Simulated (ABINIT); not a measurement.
# Quasiparticle gap of BeS (F-43m) in ABINIT, part 3 of 3

Wanted: ground state, empty states, screening and self-energy for BeS (F-43m).

ABINIT 10.8.3; PBE and many-body steps on it, plane waves. Known limits of the many-body steps: not at the basis limit; coarse k mesh.

So far. Step 4 (Empty states on the mesh, 4×4×4 mesh, 43 bands): On this mesh the gap is 3.114 eV. Step 5 (Screening, 4×4×4 mesh, 39 bands, screening to 130.6 eV): Local fields lower ε∞ by 14 %. On a Γ-centred mesh this coarse the value itself is usually too large, while a short band sum pulls it down.

The database entry behind the starting cell differs from later determinations by our own check (0.1 to 0.3 % short, probably kX units), so it need not match the best structure at ambient conditions.

**6. Self-energy, 4×4×4 mesh, 39 bands, screening to 130.6 eV**

The self-energy is evaluated for the states that the input lists, and the levels follow from it, in one-shot runs by the linearised quasiparticle equation.

This step: G0W0 on PBE, plane waves, norm-conserving pseudopotentials.

run.abi

```
acell 3*1.0 Angstrom
rprim 
  0.000000000000 2.425000000000 2.425000000000
  2.425000000000 -0.000000000000 2.425000000000
  2.425000000000 2.425000000000 -0.000000000000
ntypat 2
znucl 4 16
natom 2
typat 1 2
xred 
  0.000000000000 0.000000000000 0.000000000000
  0.250000000000 0.250000000000 0.250000000000
pp_dirpath "pseudos"
pseudos "Be.upf, S.upf"
ecut 38
ngkpt 4 4 4
nshiftk 1
shiftk 0 0 0
kptopt 1
chksymbreak 0
istwfk *1
occopt 1
irdwfk 1
optdriver 4
nband 39
gwcalctyp 0
ecutsigx 38
symsigma 1
nkptgw 2
kptgw 
  0.0000000000 0.0000000000 0.0000000000
  0.5000000000 0.5000000000 0.0000000000
bdgw 
  3 8
  4 7
ecuteps 4.8
irdscr 1
ppmodel 1
indata_prefix "in"
outdata_prefix "out"
tmpdata_prefix "tmp"
```

Command:

```sh
OMP_NUM_THREADS=1 mpirun -n 4 abinit run.abi > log
```

Numbers of over 12 decimals in the logs are rounded to 6 here.

Log:

```text
.Version 10.8.3 of ABINIT. v10.8.2 released Aug 2026.

 Symmetries : space group F-4 3 m (#216); Bravais cF (face-center cubic)
[... echo of the input left out ...]
== DATASET  1 ==================================================================
-   mpi_nproc: 4, omp_nthreads: 1 (-1 if OMP is not activated)

--- !DatasetInfo
iteration_state: {dtset: 1, }
dimensions: {natom: 2, nkpt: 8, mband: 39, nsppol: 1, nspinor: 1, nspden: 1, mpw: 2180, }
cutoff_energies: {ecut:  38.0, pawecutdg:  -1.0, }
electrons: {nelect:   1.00000000E+01, charge:   0.00000000E+00, occopt:   1.00000000E+00, tsmear:   1.00000000E-02, }

 SIGMA: Calculation of the GW corrections

 Based on a program developped by R.W. Godby, V. Olevano, G. Onida, and L. Reining.
 Incorporated in ABINIT by V. Olevano, G.-M. Rignanese, and M. Torrent.
.Using double precision arithmetic ; gwpc =  8

[... cell and pseudopotentials left out ...]
--------------------------------------------------------------------------------

 ==== K-mesh for the wavefunctions ====
 Number of points in the irreducible wedge :     8
[... list of points left out ...]
 Together with 24 symmetry operations and time-reversal symmetry
 yields    64 points in the full Brillouin Zone.

 ==== Q-mesh for screening function ====
 Number of points in the irreducible wedge :     8
[... list of points left out ...]
 Together with 24 symmetry operations and time-reversal symmetry
 yields    64 points in the full Brillouin Zone.

 vcoul_init : cutoff-mode = AUXILIARY_FUNCTION
 q-points for optical limit:   1
     1)      0.000010    0.000020    0.000030
 setmesh: FFT mesh size selected  =    36x   36x   36
          total number of points  =        46656

 Number of electrons calculated from density =   10.0000; Expected =   10.0000
 average of density, n =  0.051956
 r_s =    1.6625
 omega_plasma =   21.9874 [eV]

 === KS Band Gaps ===
  >>>> For spin  1
   Minimum direct gap =   5.6639 [eV], located at k-point      :   0.0000  0.0000  0.0000
   Fundamental gap    =   3.1135 [eV], Top of valence bands at :   0.0000  0.0000  0.0000
                                       Bottom of conduction at :   0.5000  0.5000  0.0000
 SIGMA fundamental parameters:
 PLASMON POLE MODEL  1
 number of plane-waves for SigmaX                 2109
 number of plane-waves for SigmaC and W            113
 number of plane-waves for wavefunctions          2109
 number of bands                                    39
 number of independent spin polarizations            1
 number of spinorial components                      1
 number of k-points in IBZ                           8
 number of q-points in IBZ                           8
 number of symmetry operations                      24
 number of k-points in BZ                           64
 number of q-points in BZ                           64
 number of frequencies for dSigma/dE                 9
 frequency step for dSigma/dE [eV]                0.25
 number of omega for Sigma on real axis              0
 max omega for Sigma on real axis  [eV]           0.00
 zcut for avoiding poles [eV]                     0.10

 EPSILON^-1 parameters (SCR file):
 dimension of the eps^-1 matrix on file            113
 dimension of the eps^-1 matrix used               113
 number of plane-waves for wavefunctions          2109
 number of bands                                    39
 number of q-points in IBZ                           8
 number of frequencies                               2
 number of real frequencies                          1
 number of imag frequencies                          1

 matrix elements of self-energy operator (all in [eV])

 Perturbative Calculation

--- !SelfEnergy_ee
iteration_state: {dtset: 1, }
kpoint     : [   0.000,    0.000,    0.000, ]
spin       : 1
KS_gap     :    5.664
QP_gap     :    7.468
Delta_QP_KS:    1.804
data: !SigmaeeData |
     Band     E0 <VxcDFT>   SigX SigC(E0)      Z dSigC/dE  Sig(E)    E-E0       E
        3   3.822 -13.734 -16.694   2.017   0.796  -0.257 -14.484  -0.751   3.071
        4   3.822 -13.734 -16.694   2.017   0.796  -0.257 -14.484  -0.751   3.071
        5   3.822 -13.734 -16.694   2.017   0.796  -0.257 -14.484  -0.751   3.071
        6   9.486 -11.063  -5.752  -4.016   0.813  -0.230 -10.010   1.053  10.539
        7   9.486 -11.063  -5.752  -4.016   0.813  -0.230 -10.010   1.053  10.539
        8   9.486 -11.063  -5.752  -4.016   0.813  -0.230 -10.010   1.053  10.539

--- !SelfEnergy_ee
iteration_state: {dtset: 1, }
kpoint     : [   0.500,    0.500,    0.000, ]
spin       : 1
KS_gap     :    5.752
QP_gap     :    7.238
Delta_QP_KS:    1.487
data: !SigmaeeData |
     Band     E0 <VxcDFT>   SigX SigC(E0)      Z dSigC/dE  Sig(E)    E-E0       E
        4   1.183 -12.598 -16.427   2.642   0.785  -0.273 -13.530  -0.932   0.252
        5   1.183 -12.598 -16.427   2.642   0.785  -0.273 -13.530  -0.932   0.252
        6   6.935  -9.342  -5.026  -3.644   0.826  -0.211  -8.787   0.555   7.490
        7   8.740 -10.497  -5.690  -3.797   0.819  -0.221  -9.669   0.828   9.568

== END DATASET(S) ==============================================================
================================================================================

 -outvars: echo values of variables after computation  --------
           etotal      0.0000000000E+00
            nband          39
             nkpt           8
          spgroup         216
 [... the other variables as echoed above ...]

 Calculation completed.
```

Elapsed: 2.8 s, on 4 MPI ranks of Arm Neoverse V1, shared host; peak memory 0.11 GiB; 11 s of CPU time.

Numbers from this step:

```
G0W0 gap on the points computed              : 4.419 eV
starting gap on the mesh                     : 3.114 eV
k of the valence top                         : 0, 0, 0
k of the conduction bottom                   : 0.5, 0.5, 0
Z at the valence top                         : 0.796
Z at the conduction bottom                   : 0.826
least direct G0W0 gap on the computed points : 7.238 eV
```

The gap on the mesh goes from 3.11 eV to 4.42 eV, a correction of +1.31 eV.

Limits: finite bands, cutoff and mesh; coarse k mesh. v1 is the top filled band, c1 the lowest empty one. The levels before and after the correction (eV, zero at the valence-band top of each column):

```csv
,conduction bottom,valence top
Kohn-Sham,3.11,0.00
G0W0,4.42,0.00
```

```csv
,level,energy (eV)
Kohn-Sham,Γ v3-v1,0.000
Kohn-Sham,Γ c1-c3,5.664
Kohn-Sham,(0.5 0.5 0) v2-v1,-2.638
Kohn-Sham,(0.5 0.5 0) c1,3.114
Kohn-Sham,(0.5 0.5 0) c2,4.918
G0W0,Γ v3-v1,0.000
G0W0,Γ c1-c3,7.468
G0W0,(0.5 0.5 0) v2-v1,-2.819
G0W0,(0.5 0.5 0) c1,4.419
G0W0,(0.5 0.5 0) c2,6.497
```

**7. Where the time went**

Times are wall times on 4 MPI ranks of Arm Neoverse V1, shared host, good to a factor of about two.

```csv
step,time,share,memory (GiB)
ground state,7 s,28 %,0.27
bands along the symmetry lines,6.2 s,25 %,0.26
empty states on the mesh,4.9 s,20 %,0.25
screening,3.9 s,16 %,0.4
self-energy,2.8 s,11 %,0.11
```

**8. What came out**

```json
{"PBE gap": "3.11 eV, indirect", "G0W0 gap on the mesh": "4.42 eV", "GW settings": "4×4×4 mesh, 39 bands, screening to 130.6 eV, Godby-Needs plasmon pole", "known limits": "not at the basis limit; coarse k mesh"}
```

G0W0 moves the gap on the mesh from 3.11 eV to 4.42 eV (+1.31 eV), with Z of 0.80 and 0.83 at the edges. Local fields lower the RPA ε∞ on this mesh from 6.64 to 5.74; a Γ-centred mesh this coarse tends to raise both, most where the direct gap is narrow, while a short band sum lowers them. Only 2 of the mesh's irreducible points were corrected, so a valley elsewhere could overtake. Bands and cutoff are finite, so the gap is not at the basis limit. The miss can reach some tenths of an eV and take either sign; the mesh is an error of its own. In the G0W0 run levels were corrected at 2 k points alone, so a gap called «on the mesh» is the least over those, and an edge elsewhere would be missed. The 4×4×4 mesh is coarse for this cell, which bears on the long-range parts of exchange and screening.

[Paths, hosts, dates, memory and timing lines, banners, echoed tables and standing remarks are left out of the program output.]

[Logs are printed without paths, hosts, clocks, repeated set-up lines and the standing remarks that a program may print on its own settings, such as how far it seeks lower states.]

[Runs of the session that timed out or met a known fault of the program may be left out.]

[Hosts, paths, dates, database ids (printed as entryN), source tags and the programs' standing remarks are cut or masked in the printed files.]

[G0W0 gaps are taken among the corrected bands and points alone; a level outside them can change the order at an edge.]

[Where the unnamed code stands beside ABINIT at settings called matched, ABINIT's density can come from a denser mesh and the files from another edition; pairs whose starting gaps differed by over 0.03 eV were left out, so agreement reads better than it is.]
